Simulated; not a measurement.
# Cs2PtBr6 (Fm-3m): the host for defect calculations, part 3 of 3

Aim: the runs on the perfect crystal Cs2PtBr6 (Fm-3m) that a defect calculation needs first.

Plane-wave PAW DFT, PBEsol; relaxation of the host's cell and atoms (the session's first sound run).

So far. Step 3 (Dielectric tensors of the host): The electronic dielectric tensor is isotropic, 4.04. The static dielectric tensor is isotropic, 6.51. The relaxed cell has a = 10.613 Å (conventional setting).

## 6. Host on a dense mesh

This step: plane-wave PAW DFT, PBEsol; single point of the defect-free host, a test of the k-point sampling.

System of this step: Cs2PtBr6 (Fm-3m). The structure is cubic, space group Fm-3m (No. 225). The conventional cell has a = 10.613 Å, b = 10.613 Å, c = 10.613 Å, α = 90.00°, β = 90.00°, γ = 90.00°. Nearest to Cs lie 12 Br at 3.76 Å. Pt has 6 Br at 2.48 Å nearest. Nearest to Br lie 1 Pt at 2.48 Å and 4 Cs at 3.76 Å. Farther neighbours and most contacts between anions are not listed.

The input, dense/input.yaml:

```yaml
crystal:
  lattice:
    - [0.0, 5.3067266156, 5.3067266156]
    - [5.3067266156, 0.0, 5.3067266156]
    - [5.3067266156, 5.3067266156, 0.0]
  atoms:
    - { symbol: Cs, position: [0.75, 0.75, 0.75] }
    - { symbol: Cs, position: [0.25, 0.25, 0.25] }
    - { symbol: Pt, position: [0.0, 0.0, 0.0] }
    - { symbol: Br, position: [0.7667186526, 0.2332813474, 0.7667186526] }
    - { symbol: Br, position: [0.2332813474, 0.2332813474, 0.7667186526] }
    - { symbol: Br, position: [0.7667186526, 0.7667186526, 0.2332813474] }
    - { symbol: Br, position: [0.2332813474, 0.7667186526, 0.2332813474] }
    - { symbol: Br, position: [0.2332813474, 0.7667186526, 0.7667186526] }
    - { symbol: Br, position: [0.7667186526, 0.2332813474, 0.2332813474] }
basis:
  ecutwfc: 420
  xc_grid: 2
hamiltonian:
  xc: pbesol
kpoints:
  mp_grid: { grid: [5, 5, 5] }
scf:
  occupations: { method: fermi_dirac, width: 0.01 }
  max_iter: 100
  lower_state_search: "off"
checkpoint:
  write: "../dense.run"
  compress: false
  write_wavefunctions: false
  write_every: 100000
```

Started as:

```bash
dft run input.yaml --threads 4 --pin off --max-ram 9420MiB --backend cpu --events-out ev --progress --plain --runs-dir out
```

Numbers of over 12 decimals in the logs are rounded to 6 here.

Output:

```text
[...]
Crystal: 9 atoms, lattice volume = 298.889 Å³
Basis set: ecut = 420 eV, 5817 PW (Γ), exchange–correlation on 108×108×108 points (8 copies of the dense FFT grid, shifted against one another)
Bands: 48, of which v1, the nominal top of the filled ones, is band 39 counted from 1 (38 counted from 0)
Symmetry: 48 space group operations
[...]
k-points: 10 of 125
[...]
SCF iter   1: F=—  HF=-39983.851618 eV  |F-HF|=—  |Δ(HF+E_count)|=         —  Δρ=2.07e-3  dr2=1.61e-2  ethr=1.77e-3  ⟨swp⟩=11.2  Hψ=2567  notcnv=0
[...]
SCF iter   8: F=-39983.853690 eV  HF=-39983.853690 eV  |F-HF|=7.28e-10  |Δ(HF+E_count)|=   5.96e-8  Δρ=5.18e-7  dr2=1.52e-9  ethr=1.28e-10  ⟨swp⟩=2.6  Hψ=927  notcnv=0
SCF 1 converged in 8 iterations: F = -39983.853690 eV  dr2 = 1.52e-9
[...]
SCF converged after 8 iterations
Free energy (F): -39983.853690 eV
[...]
Internal energy: -39983.853690 eV  (E = F + TS)
E sigma→0 (E₀):  -39983.853690 eV
Fermi energy:    4.210805 eV
[...]
```

Run time: 3 s. Hardware: 4 threads of Arm Neoverse V1, shared host; peak memory 0.78 GiB.

## 7. Defect free supercell at the zone centre

The supercell is run at the zone centre, to see how far that sampling misses the dense mesh.

System of this step: Cs2PtBr6 (Fm-3m). The structure is cubic, space group Fm-3m (No. 225). The conventional cell has a = 10.613 Å, b = 10.613 Å, c = 10.613 Å, α = 90.00°, β = 90.00°, γ = 90.00°. Nearest to Cs lie 12 Br at 3.76 Å. Pt has 6 Br at 2.48 Å nearest. Nearest to Br lie 1 Pt at 2.48 Å and 4 Cs at 3.76 Å. Farther neighbours and most contacts between anions are not listed.

The input, pristine.sampling_gamma/input.yaml:

```yaml
crystal:
  lattice:
    - [10.6134532313, 0.0, 0.0]
    - [0.0, 10.6134532313, 0.0]
    - [0.0, 0.0, 10.6134532313]
  atoms:
    - { symbol: Cs, position: [0.25, 0.25, 0.75] }
    - { symbol: Cs, position: [0.25, 0.75, 0.25] }
    - { symbol: Cs, position: [0.75, 0.25, 0.25] }
    - { symbol: Cs, position: [0.75, 0.75, 0.75] }
    - { symbol: Cs, position: [0.25, 0.25, 0.25] }
    - { symbol: Cs, position: [0.25, 0.75, 0.75] }
    - { symbol: Cs, position: [0.75, 0.25, 0.75] }
    - { symbol: Cs, position: [0.75, 0.75, 0.25] }
    - { symbol: Pt, position: [0.0, 0.0, 0.0] }
    - { symbol: Pt, position: [0.0, 0.5, 0.5] }
    - { symbol: Pt, position: [0.5, 0.0, 0.5] }
    - { symbol: Pt, position: [0.5, 0.5, 0.0] }
    - { symbol: Br, position: [0.0, 0.2667186526, 0.5] }
    - { symbol: Br, position: [0.0, 0.7667186526, 0.0] }
    - { symbol: Br, position: [0.5, 0.2667186526, 0.0] }
    - { symbol: Br, position: [0.5, 0.7667186526, 0.5] }
    - { symbol: Br, position: [0.0, 0.0, 0.2332813474] }
    - { symbol: Br, position: [0.0, 0.5, 0.7332813474] }
    - { symbol: Br, position: [0.5, 0.0, 0.7332813474] }
    - { symbol: Br, position: [0.5, 0.5, 0.2332813474] }
    - { symbol: Br, position: [0.0, 0.0, 0.7667186526] }
    - { symbol: Br, position: [0.0, 0.5, 0.2667186526] }
    - { symbol: Br, position: [0.5, 0.0, 0.2667186526] }
    - { symbol: Br, position: [0.5, 0.5, 0.7667186526] }
    - { symbol: Br, position: [0.0, 0.2332813474, 0.0] }
    - { symbol: Br, position: [0.0, 0.7332813474, 0.5] }
    - { symbol: Br, position: [0.5, 0.2332813474, 0.5] }
    - { symbol: Br, position: [0.5, 0.7332813474, 0.0] }
    - { symbol: Br, position: [0.2667186526, 0.0, 0.5] }
    - { symbol: Br, position: [0.2667186526, 0.5, 0.0] }
    - { symbol: Br, position: [0.7667186526, 0.0, 0.0] }
    - { symbol: Br, position: [0.7667186526, 0.5, 0.5] }
    - { symbol: Br, position: [0.2332813474, 0.0, 0.0] }
    - { symbol: Br, position: [0.2332813474, 0.5, 0.5] }
    - { symbol: Br, position: [0.7332813474, 0.0, 0.5] }
    - { symbol: Br, position: [0.7332813474, 0.5, 0.0] }
basis:
  ecutwfc: 420
  xc_grid: 2
hamiltonian:
  xc: pbesol
kpoints:
  mp_grid: { grid: [1, 1, 1] }
scf:
  occupations: { method: fermi_dirac, width: 0.01 }
  max_iter: 100
  lower_state_search: "off"
checkpoint:
  write: "../pristine.sampling_gamma.run"
  compress: false
  write_wavefunctions: false
  write_every: 100000
```

Output:

```text
[...]
Crystal: 36 atoms, lattice volume = 1195.557 Å³
Basis set: ecut = 420 eV, 23439 PW (Γ), exchange–correlation on 144×144×144 points (8 copies of the dense FFT grid, shifted against one another)
Bands: 192, of which v1, the nominal top of the filled ones, is band 156 counted from 1 (155 counted from 0)
Symmetry: 192 space group operations
[...]
k-points: 1
[...]
SCF iter   1: F=—  HF=-159934.521492 eV  |F-HF|=—  |Δ(HF+E_count)|=         —  Δρ=1.77e-3  dr2=4.60e-2  ethr=1.77e-3  ⟨swp⟩=7.0  Hψ=775  notcnv=0  defer=20
[...]
SCF iter   8: F=-159934.536603 eV  HF=-159934.536603 eV  |F-HF|=1.31e-9  |Δ(HF+E_count)|=   1.98e-7  Δρ=6.39e-7  dr2=1.02e-8  ethr=3.21e-11  ⟨swp⟩=3.0  Hψ=466  notcnv=0
SCF 1 converged in 8 iterations: F = -159934.536603 eV  dr2 = 1.02e-8
[...]
SCF converged after 8 iterations
Free energy (F): -159934.536603 eV
[...]
Internal energy: -159934.536603 eV  (E = F + TS)
E sigma→0 (E₀):  -159934.536603 eV
Fermi energy:    4.175677 eV
[...]
```

Run time: 5.4 s. Hardware: 4 threads; peak memory 1.1 GiB.

## 8. Defect free supercell at the quarter point

The supercell is run at one point off the zone centre, to see how far that sampling misses the dense mesh.

pristine.sampling_quarter/input.yaml, as its differences from pristine.sampling_gamma/input.yaml of step 7:

```diff
@@ -48,3 +48,3 @@
 kpoints:
-  mp_grid: { grid: [1, 1, 1] }
+  mp_grid: { grid: [1, 1, 1], shift: [0.25, 0.25, 0.25] }
 scf:
@@ -54,3 +54,3 @@
 checkpoint:
-  write: "../pristine.sampling_gamma.run"
+  write: "../pristine.sampling_quarter.run"
   compress: false
```

Output:

```text
[...]
Crystal: 36 atoms, lattice volume = 1195.557 Å³
Basis set: ecut = 420 eV, 23439 PW (Γ), exchange–correlation on 144×144×144 points (8 copies of the dense FFT grid, shifted against one another)
Bands: 192, of which v1, the nominal top of the filled ones, is band 156 counted from 1 (155 counted from 0)
Symmetry: 48 space group operations
k-points: 1
[...]
SCF iter   1: F=—  HF=-159935.425048 eV  |F-HF|=—  |Δ(HF+E_count)|=         —  Δρ=2.18e-3  dr2=7.26e-2  ethr=1.77e-3  ⟨swp⟩=9.0  Hψ=1001  notcnv=0  defer=12
[...]
SCF iter   8: F=-159935.419220 eV  HF=-159935.419220 eV  |F-HF|=4.92e-9  |Δ(HF+E_count)|=   1.96e-7  Δρ=4.62e-7  dr2=4.94e-9  ethr=3.21e-11  ⟨swp⟩=3.0  Hψ=355  notcnv=0
SCF 1 converged in 8 iterations: F = -159935.419220 eV  dr2 = 4.94e-9
[...]
SCF converged after 8 iterations
Free energy (F): -159935.419220 eV
[...]
Internal energy: -159935.419220 eV  (E = F + TS)
E sigma→0 (E₀):  -159935.419220 eV
Fermi energy:    4.284195 eV
[...]
```

Wall time 6.1 s (4 threads); peak memory 1.6 GiB.

## 9. Outcome

```json
{
  "primitive cell vectors, lengths": "7.505, 7.505, 7.505 Å",
  "electronic dielectric constant": "4.04",
  "static dielectric constant": "6.51",
  "gap on the k-mesh of the response run (PBEsol)": "1.27 eV",
  "supercell relaxed in its symmetry less the displaced and relaxed one": "-0.001 eV",
  "energy an atom at the zone centre alone less that on the dense mesh": "0.024 eV",
  "energy an atom at one point at (¼, ¼, ¼) less that on the dense mesh": "0.000 eV"
}
```

In words: Step 4: From the first step to the last the energy fell by 0.009 eV, and the largest move was 0.008 Å (Br14 and 23 other atoms alike). Step 5: The energy fell by 0.352 eV from the randomly displaced start; against the sites as typed, Br16 ends farthest off, by 0.04 Å, once the mean shift is taken out. The displaced cell ends within 0.01 eV of the symmetric one relaxed in its symmetry, so no lower structure shows in this supercell. The k-mesh can miss the band edges, so this gap is an upper bound at this level. All at zero temperature.

[Logs are printed without paths, hosts, clocks, repeated set-up lines and the standing remarks that a program may print on its own settings, such as how far it seeks lower states.]

[Hosts, paths, dates, database ids (printed as entryN), source tags and the programs' standing remarks are cut or masked in the printed files.]

[Runs of the host that timed out are not shown.]

[For some hosts the program warned that the k-mesh of the response run may be too coarse for force constants and the static dielectric constant; such warnings are not always shown.]
